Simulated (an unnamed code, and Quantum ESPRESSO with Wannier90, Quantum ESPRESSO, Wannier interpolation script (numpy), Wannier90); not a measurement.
## LiPt in the unnamed code and in Quantum ESPRESSO with Wannier90

Aim: run one cell of LiPt through two programs and see how far the Hall conductivities agree.

Main program and level: unnamed code, and Quantum ESPRESSO with Wannier90; PBE, plane waves, spinors with spin–orbit coupling; Wannier interpolation.

## (1) The starting structure

The structure is hexagonal, space group P-6m2 (No. 187). The conventional cell has a = 2.728 Å, b = 2.728 Å, c = 4.226 Å, α = 90.00°, β = 90.00°, γ = 120.00°. Li has 6 Pt at 2.64 Å and 6 Li at 2.73 Å nearest. Nearest to Pt lie 6 Li at 2.64 Å and 6 Pt at 2.73 Å. Farther neighbours are not listed.

The cell is taken from the Crystallography Open Database. 

## (2) Self-consistent run, the unnamed code

Without spin–orbit coupling the spin Hall conductivity of a non-magnetic crystal vanishes, so the run uses two-component states. It also sets the energy scale for the windows of the Wannier step. A path through the zone is solved too, as a test for the model.

File input.yaml:

```yaml
crystal:
  lattice:
    - [2.728, 0.0, 0.0]
    - [-1.364, 2.3625173015, 0.0]
    - [0.0, 0.0, 4.226]
  atoms:
    - { symbol: Li, position: [0.0, 0.0, 0.5] }
    - { symbol: Pt, position: [0.6666666667, 0.3333333333, 0.0] }
kpoints:
  mp_grid: { grid: [9, 9, 5] }
  band_path:
    path:
      - [0.0, 0.0, 0.0]
      - [0.5, 0.0, 0.0]
      - [0.3333333333, 0.3333333333, 0.0]
      - [0.0, 0.0, 0.0]
      - [0.0, 0.0, 0.5]
      - [0.5, 0.0, 0.5]
    npoints: 15
scf:
  occupations: { method: fermi_dirac, width: 0.05 }
  n_extra_bands: 17
  max_iter: 120
hamiltonian:
  xc: pbe
magnetization:
  noncollinear: true
  spin_orbit: true
output:
  write_bands: true
  eigenvalues: true
checkpoint:
  write: ck
```

Launch:

```console
> dft run input.yaml --threads 2 --pin off --max-ram 6144MiB --backend cpu --events-out ev --progress --plain --runs-dir out
```

Numbers of over 12 decimals in the logs are rounded to 6 here.

The log of the run:

```text
scf.n_extra_bands = 17 over 21 filled bands (N_el = 21.0): the run solves 38 bands
Engine: dft, aarch64-unknown-linux-gnu
Pseudopotentials: kind: paw_fr
Pseudopotential: Li, paw_fr, valence charge 3, recommended cutoff 420 eV (normal), Li.paw#standard-fr
Pseudopotential: Pt, paw_fr, valence charge 18, recommended cutoff 420 eV (normal), Pt.paw#standard-fr
Functional definition: PBE
[...]
k-point 0: bands = [... 17 lower, 11.3433, 12.9425, 12.9425, 13.6164, 13.6164, 14.3343, 14.3343, 21.3512, ... 13 higher]
  k-point 1: bands = [... 17 lower, 11.3484, 12.8611, 12.8611, 13.5027, 13.5027, 13.5945, 13.5975, 22.6509, ... 13 higher]
  k-point 2: bands = [... 17 lower, 11.3566, 11.8283, 11.8283, 12.9929, 12.9929, 13.5626, 13.5644, 25.2257, ... 13 higher]
  k-point 35: bands = [... 17 lower, 10.9836, 12.1840, 12.2229, 16.9452, 16.9453, 19.3267, 19.5537, 19.6106, ... 13 higher]
[key lines of the parts left out:]
SCF converged after 9 iterations
Magnetization: |M| = 0.0000 μB,  M = (+0.0000, +0.0000, +0.0000) μB
Free energy (F): -12763.530430 eV
Fermi energy:    14.216775 eV
```

It took 7.3 s on 2 threads of Arm Neoverse V2, shared host; peak memory 0.39 GiB; 13 s of CPU time.

Read from the output:

| Item | Value |
| --- | --- |
| Fermi energy | 14.22 eV |

The run, held to time reversal, converged; its Fermi energy lies at 14.22 eV on this program's zero.

## (3) The Wannier set

The dense sums are done on a tight-binding model made from this coarse mesh. The frozen window covers the Fermi energy, where the model has to be best; the outer window reaches high to give the trial orbitals states to project on.

Trial orbitals: Li 2s, Li 2p, Pt 6s, Pt 6p and Pt 5d (26 spinor functions). The windows are counted from the Fermi energy of the run before: outer to 43.6 eV above it, frozen to 3.0 eV.

input.yaml, the sections that differ from step 2:

```yaml
kpoints:
  mp_grid: { grid: [9, 9, 5] }
checkpoint:
  read: ck
output:
  wannier:
    kmesh: [6, 6, 3]
    projections:
      - { species: Li, l: s, shell: 2 }
      - { species: Li, l: p, shell: 2 }
      - { species: Pt, l: s, shell: 6 }
      - { species: Pt, l: p, shell: 6 }
      - { species: Pt, l: d, shell: 5 }
    seedname: w
    disentanglement: { window: [5.69, 57.84], frozen_window: [5.69, 17.22] }
# crystal, scf, hamiltonian, magnetization: as in step 2
```

The log of the run:

```text
Li: the file doesn't list 2p, so it is added from the neutral free atom; the dataset's partial waves leave at most 2.1e-5 of an orbital's norm unspanned inside its sphere
Pt: the file doesn't list 6p, so it is added from the neutral free atom; the dataset's partial waves leave at most 1.5e-2 of an orbital's norm unspanned inside its sphere
[...]
Crystal: 2 atoms, lattice volume = 27.236 Å³
[...]
k-point 0: bands = [... 17 lower, 11.3433, 12.9425, 12.9425, 13.6164, 13.6164, 14.3343, 14.3343, 21.3512, ... 13 higher]
  k-point 1: bands = [... 17 lower, 11.3483, 12.8611, 12.8611, 13.5027, 13.5027, 13.5945, 13.5975, 22.6509, ... 13 higher]
  k-point 2: bands = [... 17 lower, 11.3566, 11.8283, 11.8283, 12.9928, 12.9928, 13.5625, 13.5644, 25.2257, ... 13 higher]
  k-point 35: bands = [... 17 lower, 10.9836, 12.1840, 12.2229, 16.9452, 16.9453, 19.3267, 19.5537, 19.6106, ... 13 higher]
[key lines of the parts left out:]
SCF converged after 2 iterations
Magnetization: |M| = 0.0000 μB,  M = (+0.0000, +0.0000, +0.0000) μB
Free energy (F): -12763.530430 eV
Fermi energy:    14.216770 eV
```

It took 15 s on 2 threads; peak memory 0.61 GiB.

The run wrote the overlaps, projections and energies for the next step.

## (4) Interpolation on dense meshes

Now the model is summed over the zone. Several meshes show the convergence; the finer ones use the symmetry of the state to skip equivalent points.

A script picks the subspace from the projections, lowers the spread by a short descent, and takes spin and orbital operators from the orthonormalised projections. Pairs of states closer than 0.02 eV are damped in the spin and orbital sums (the key broadening serves the optics alone). Meshes are rounded to multiples of the Wannier mesh, and the results are averaged over the point group, which imposes its zeros and equalities. The tops of the windows are set anew from the energies on the Wannier mesh. 

File berry.in:

```
seed = w
model = projections
fermi_energy = 14.21677
temperature = 300
threads = 2
electrons = 11
meshes = 36 36 18  72 72 36  108 108 54
reduce_mesh = true
outer_window = 5.69 55.64
frozen_window = 5.69 17.22
subspace_iterations = 15
spread_steps = 150
start = atomic
broadening = 0.1
plane = -0.5 -0.5 -0.0  1 0 0  0 1 0
plane_points = 61
node_window = 0.2
node_mesh = 14
bands_file = bands.tsv
path = 0 0 0  0.5 -0 0  0.33333333 0.33333333 0  0 0 0  0 0 0.5  0.5 -0 0.5
check_window = 1.5
```

Launch:

```console
> python berry.py berry.in
```

The log of the run:

```text
Wannier interpolation of Berry-phase quantities

 bands 70, functions 26, k-points 108 (6 6 3), neighbours 8
 states in the outer window: 52 to 58; frozen: 10 to 14
 subspace: Omega_I = 19.7553 A^2 after 15 iterations; least singular value of the projections 6.11e-02; spread descent 150 steps; share on the trial orbitals 0.9838
 total spread 25.3938 A^2
   n      centre (A)                     spread (A^2)
   1   -0.3890   -0.4192    2.0996     0.9302
   2   -0.4350   -0.4189    2.1060     0.9097
   3   -0.0004   -0.0004    2.1483     1.0894
   4    0.0000   -0.0005    2.1320     1.0900
   5    0.5880   -0.1178    2.1050     0.9124
   6    0.5162   -0.1781    2.1084     0.9461
[...]
sums are averaged over 24 operations of the point group (12 with time reversal)
 Fermi level of the model for 11 electrons at 300 K: 14.2080 eV (-9 meV from the typed one)

 bands on the path within 1.5 eV of the Fermi level: miss against the run's own, r.m.s. 18.3 meV, largest 61 meV (486 levels)
 model ready after 17 s

 anomalous Hall conductivity at the Fermi level (S/cm)
   mesh            T = 0: yz          zx          xy    |  T: yz          zx          xy       seconds   points summed
   36   36   18          0.0         0.0         0.0  |         0.0         0.0         0.0      13.6     23328
   72   72   36          0.0         0.0         0.0  |         0.0         0.0         0.0       8.4     14364
  108  108   54          0.0         0.0         0.0  |         0.0         0.0         0.0      23.8     39960
 mesh 36 36 18: spin Hall z:xy x:yz y:zx     247.6     680.4     -12.1; orbital    4855.0    -326.0     137.9; Nernst   0.000   0.000   0.000
 mesh 72 72 36: spin Hall z:xy x:yz y:zx     317.9     788.4     -20.6; orbital    4910.4    -345.1     162.8; Nernst   0.000   0.000   0.000
 mesh 108 108 54: spin Hall z:xy x:yz y:zx     339.1     860.2     -22.4; orbital    4909.8    -349.7     161.0; Nernst   0.000   0.000   0.000
 largest part removed by the averaging on the shifted mesh 36 36 18 (noise of model and mesh): ahc 7, shc 167, ohc 149

 at the Fermi level, T = 300 K: states below 11.001, density of states 0.621 /eV a cell
[...]
plasma energies xx yy zz (eV):    7.187    7.187    3.078
[...]
spin Hall conductivity ((hbar/e) S/cm); rows current, columns field
   x         0.0        0.0        0.0
             0.0        0.0      860.2
             0.0       22.4        0.0
   y         0.0        0.0     -860.2
             0.0        0.0        0.0
           -22.4        0.0        0.0
   z         0.0      339.1        0.0
          -339.1        0.0        0.0
             0.0        0.0        0.0
 orbital (atom-centred) Hall conductivity ((hbar/e) S/cm); rows current, columns field
   x         0.0        0.0        0.0
             0.0        0.0     -349.7
             0.0     -161.0        0.0
   y         0.0        0.0      349.7
             0.0        0.0        0.0
           161.0        0.0        0.0
   z         0.0     4909.8        0.0
         -4909.8        0.0        0.0
             0.0        0.0        0.0
[...]
curvature map on 61 x 61 points: largest |Omega| x y z (A^2)        1.5        1.0       42.2

 touching points of neighbouring bands within 0.2 eV: 1 found (1 s; the search isn't exhaustive)
    k (fractional)              lower band  E-EF (eV)  Chern number
   0.0000   0.0000   0.0000       13       0.126 line or unresolved

 done after 67 s
```

It took 67 s on 2 threads; peak memory 0.37 GiB.

The model follows the run's bands within 1.5 eV of the Fermi energy to 18 meV r.m.s. and 61 meV at worst, inside the 50 and 400 meV that were set as limits.

On the meshes from coarse to fine the spin Hall component z:xy at 300 K reads 248, 318 and 339 (hbar/e) S/cm. The last step changes it by about 6 %.

T = 300 K, mesh [108, 108, 54]. Table of spin Hall conductivity by shift of the Fermi energy, zero at the neutral filling; values in (hbar/e) S/cm:

```tsv
shift of the Fermi energy (eV)	z:xy	x:yz	y:zx
-1.50	162	174	275
-1.40	286	211	242
-1.35	342	495	234
-1.25	429	1274	224
-1.20	296	1367	212
-1.10	702	1101	100
-1.00	966	1005	61.8
-0.95	963	933	54.6
-0.85	970	957	51.6
-0.75	973	1049	50.7
-0.70	887	879	51.6
-0.60	844	981	56.1
-0.55	734	895	61
-0.45	644	904	79.1
-0.35	621	1013	73.8
-0.30	526	911	61
-0.20	530	986	31.1
-0.10	430	913	4.9
-0.05	438	984	-9.7
0.00	339	860	-22.4
0.05	299	903	-31
0.10	298	948	-32.7
0.20	162	896	-29.5
0.30	44.1	898	-33.7
0.35	-42.2	927	-36
0.45	-104	1003	-60
0.55	429	1167	-85.9
0.60	466	1098	-77.3
0.70	472	1074	-69.2
0.75	432	984	-66.2
0.85	443	938	-65.3
0.95	382	810	-52.9
1.00	438	832	-51.5
1.10	386	802	-32.1
1.20	422	895	-19.8
1.25	384	916	-6.3
1.35	402	988	22.4
1.40	375	989	27.2
1.50	382	1002	21.4
```

## (5) Self-consistent run, Quantum ESPRESSO

The second program starts from the same cell.

File scf.in:

```
&control
  calculation = 'scf', prefix = 'w', outdir = './tmp', pseudo_dir = './pseudo'
/
&system
  ibrav = 0, nat = 2, ntyp = 2
  ecutwfc = 71
  occupations = 'smearing', smearing = 'fd', degauss = 0.003675
  nbnd = 39
  noncolin = .true., lspinorb = .true.
/
&electrons
  conv_thr = 1e-09, mixing_beta = 0.4, mixing_mode = 'plain', electron_maxstep = 100
/
CELL_PARAMETERS angstrom
 2.72800000 0.00000000 0.00000000
 -1.36400000 2.36251730 0.00000000
 0.00000000 0.00000000 4.22600000
ATOMIC_SPECIES
 Li 1.0 Li.upf
 Pt 1.0 Pt.upf
ATOMIC_POSITIONS crystal
 Li 0.00000000 0.00000000 0.50000000
 Pt 0.66666667 0.33333333 0.00000000
K_POINTS automatic
 9 9 5 0 0 0
```

Launch:

```console
> OMP_NUM_THREADS=1 mpirun -n 2 pw.x -nk 2 -in scf.in > scf.out
```

The log of the run:

```text
[excerpt: banner, timings and solver notes left out]
Program PWSCF v.7.5 starts
     bravais-lattice index     =            0
     lattice parameter (alat)  =       5.1552  a.u.
     unit-cell volume          =     183.8000 (a.u.)^3
     number of atoms/cell      =            2
     number of atomic types    =            2
     number of electrons       =        21.00
     number of Kohn-Sham states=           39
[...]
Called by electrons:
     Called by c_bands:
     Called by *egterg:
     Called by h_psi:
     General routines
     Parallel routines
=------------------------------------------------------------------------------=
   JOB DONE.
=------------------------------------------------------------------------------=
=------------------------------------------------------------------------------=
   JOB DONE.
=------------------------------------------------------------------------------=
[key lines of the parts left out:]
!    total energy              =    -276.12529409 Ry
the Fermi energy is    14.2634 ev
convergence has been achieved in  10 iterations
```

Read from the output:

| Quantity | Value |
| --- | --- |
| Fermi energy | 14.26 eV |

The run, held to time reversal, converged; its Fermi energy lies at 14.26 eV on this program's zero.

## (6) States on the Wannier mesh

This interface needs every point of a uniform mesh, without symmetry, and many empty states for the outer window.

File nscf.in:

```
&control
  calculation = 'nscf', prefix = 'w', outdir = './tmp', pseudo_dir = './pseudo', verbosity = 'low'
/
&system
  ibrav = 0, nat = 2, ntyp = 2
  ecutwfc = 71
  occupations = 'smearing', smearing = 'fd', degauss = 0.003675
  nbnd = 64
  noncolin = .true., lspinorb = .true.
  nosym = .true., noinv = .true.
/
&electrons
  conv_thr = 1e-09, mixing_beta = 0.4, mixing_mode = 'plain', electron_maxstep = 100, diago_full_acc = .true.
/
CELL_PARAMETERS angstrom
 2.72800000 0.00000000 0.00000000
 -1.36400000 2.36251730 0.00000000
 0.00000000 0.00000000 4.22600000
ATOMIC_SPECIES
 Li 1.0 Li.upf
 Pt 1.0 Pt.upf
ATOMIC_POSITIONS crystal
 Li 0.00000000 0.00000000 0.50000000
 Pt 0.66666667 0.33333333 0.00000000
K_POINTS crystal
108
 0.0000000000 0.0000000000 0.0000000000 0.00925926
 0.0000000000 0.0000000000 0.3333333333 0.00925926
 0.0000000000 0.0000000000 0.6666666667 0.00925926
 ... (the rest of the uniform mesh)
```

Launch:

```console
> OMP_NUM_THREADS=1 mpirun -n 2 pw.x -nk 2 -in nscf.in > nscf.out
```

The log of the run:

```text
[excerpt: banner, timings and solver notes left out]
[banner, memory and clock lines left out]
     bravais-lattice index     =            0
     lattice parameter (alat)  =       5.1552  a.u.
     unit-cell volume          =     183.8000 (a.u.)^3
     number of atoms/cell      =            2
     number of atomic types    =            2
     number of electrons       =        21.00
     number of Kohn-Sham states=           64
     kinetic-energy cutoff     =      71.0000  Ry
     charge density cutoff     =     284.0000  Ry
[...]
Dense  grid:    14821 G-vectors     FFT dimensions: (  27,  27,  45)
     The potential is recalculated from file :
     ./tmp/w.save/charge-density
     Starting wfcs are   24 randomized atomic wfcs +   40 random wfcs
     Band Structure Calculation
     End of band structure calculation
     Number of k-points >= 100: set verbosity='high' to print the bands.
     the Fermi energy is    14.3678 ev
     (compare with:    14.2634 eV, computed in scf)
     XML data file, pseudopotentials, collected wavefunctions
```

## (7) Overlaps, projections and spin matrices

Overlaps between neighbouring points give spreads and the position operator; the spin matrices serve the spin current.

File pw2wan.in:

```
&inputpp
  outdir = './tmp', prefix = 'w', seedname = 'w'
  write_mmn = .true., write_amn = .true., write_spn = .true., spn_formatted = .true.
/
```

Launch:

```console
> OMP_NUM_THREADS=1 mpirun -n 2 pw2wannier90.x -in pw2wan.in > pw2wannier90.out
```

The log of the run:

```text
[excerpt: banner, timings and solver notes left out]
[banner, memory and clock lines left out]
     Reading nscf_save data
     ./tmp/w.save/
     IMPORTANT: XC functional enforced from input :
     Exchange-correlation= PBE
                           (   1   4   3   4   0   0   0)
     Any further DFT definition will be discarded
     Please, verify this is what you really want
     Reading collected, re-writing distributed wavefunctions
      Spin CASE ( non-collinear )
  Wannier mode is: standalone
  -----------------
  *** Reading nnkp
  -----------------
[...]
0.000000    0.000000    0.774560  1  1  1    1.000000
[... cut ...]
  *** Compute  A projections
  Number of local k points =      108
  AMN calculated
  ---------------
  *** Compute  M
  ---------------
  Number of local k points =      108
  MMN calculated
  ------------------
  *** Compute  Spin
  ------------------
  Number of local k points =      108
  SPIN calculated
  *** Orbital terms are not computed
  *** SHC terms are not computed
  ----------------
  *** Write bands
  ----------------
  *** Plot info is not printed
  *** Parity info is not printed
  ------------
  *** Stop pp
  ------------
     Internal routines:
     Internal routines:
```

## (8) Wannier90

The subspace is chosen for smoothness across the zone with the frozen states kept; with no localisation steps the functions are the projections of the trial orbitals on that subspace.

File w.win:

```
num_wann = 26
num_bands = 54
exclude_bands = 1-10
dis_win_max = 51.73
dis_froz_max = 17.26
dis_num_iter = 40
dis_conv_tol = 1e-7
dis_mix_ratio = 0.8
num_iter = 0
conv_tol = 1e-6
conv_window = 4
num_print_cycles = 50
guiding_centres = true
spinors = true
spn_formatted = true
write_u_matrices = true
begin projections
f=0.000000,0.000000,0.500000:s;p
f=0.666667,0.333333,0.000000:s;p;d
end projections
begin unit_cell_cart
ang
 2.72800000 0.00000000 0.00000000
 -1.36400000 2.36251730 0.00000000
 0.00000000 0.00000000 4.22600000
end unit_cell_cart
begin atoms_frac
Li 0.00000000 0.00000000 0.50000000
Pt 0.66666667 0.33333333 0.00000000
end atoms_frac
mp_grid = 6 6 3
begin kpoints
 0.0000000000 0.0000000000 0.0000000000
 0.0000000000 0.0000000000 0.3333333333
 0.0000000000 0.0000000000 0.6666666667
 ... (the rest of the uniform mesh)
end kpoints
```

Launch:

```console
> OMP_NUM_THREADS=1 mpirun -n 2 wannier90.x w > wannier90.out
```

The log of the run:

```text
[excerpt: banners, tables of k-points and intermediate centres left out]
                                    SYSTEM
                                    ------
                              Lattice Vectors (Ang)
                    a_1     2.728000   0.000000   0.000000
                    a_2    -1.364000   2.362517   0.000000
                    a_3     0.000000   0.000000   4.226000
                   Unit Cell Volume:      27.23635  (Ang^3)
                        Reciprocal-Space Vectors (Ang^-1)
                    b_1     2.303220   1.329765  -0.000000
[...]
 All done: wannier90 exiting
```

Wannier90's subspace iteration was stopped at its cap, which is common practice; the check of the interpolation is the first test of the model.

This step gave:

- gauge-invariant spread: 21.12 Å²
- diagonal spread: 0.02775 Å²
- off-diagonal spread: 14.52 Å²
- total spread: 35.67 Å²

Interpolated by postw90 (geninterp) along a path through the zone, the model misses the run's bands near the Fermi energy by 20 meV r.m.s. (68 meV at most).

(Part 1 of 2 ends here.)

[Logs and program files are shortened in this print: banners, set-up blocks, solver, clock and traceback lines can be left out without a mark of their own.]

[Logs are printed without paths, hosts, clocks, repeated set-up lines and the standing remarks that a program may print on its own settings, such as how far it seeks lower states.]

[Hosts, paths, dates, database ids (printed as entryN), source tags and the programs' standing remarks are cut or masked in the printed files.]

[Where a cell is said to come from a database of computed structures, the database is the Materials Project.]

[Lattice constants of own cells that a recipe calls measured were typed without a cited source.]
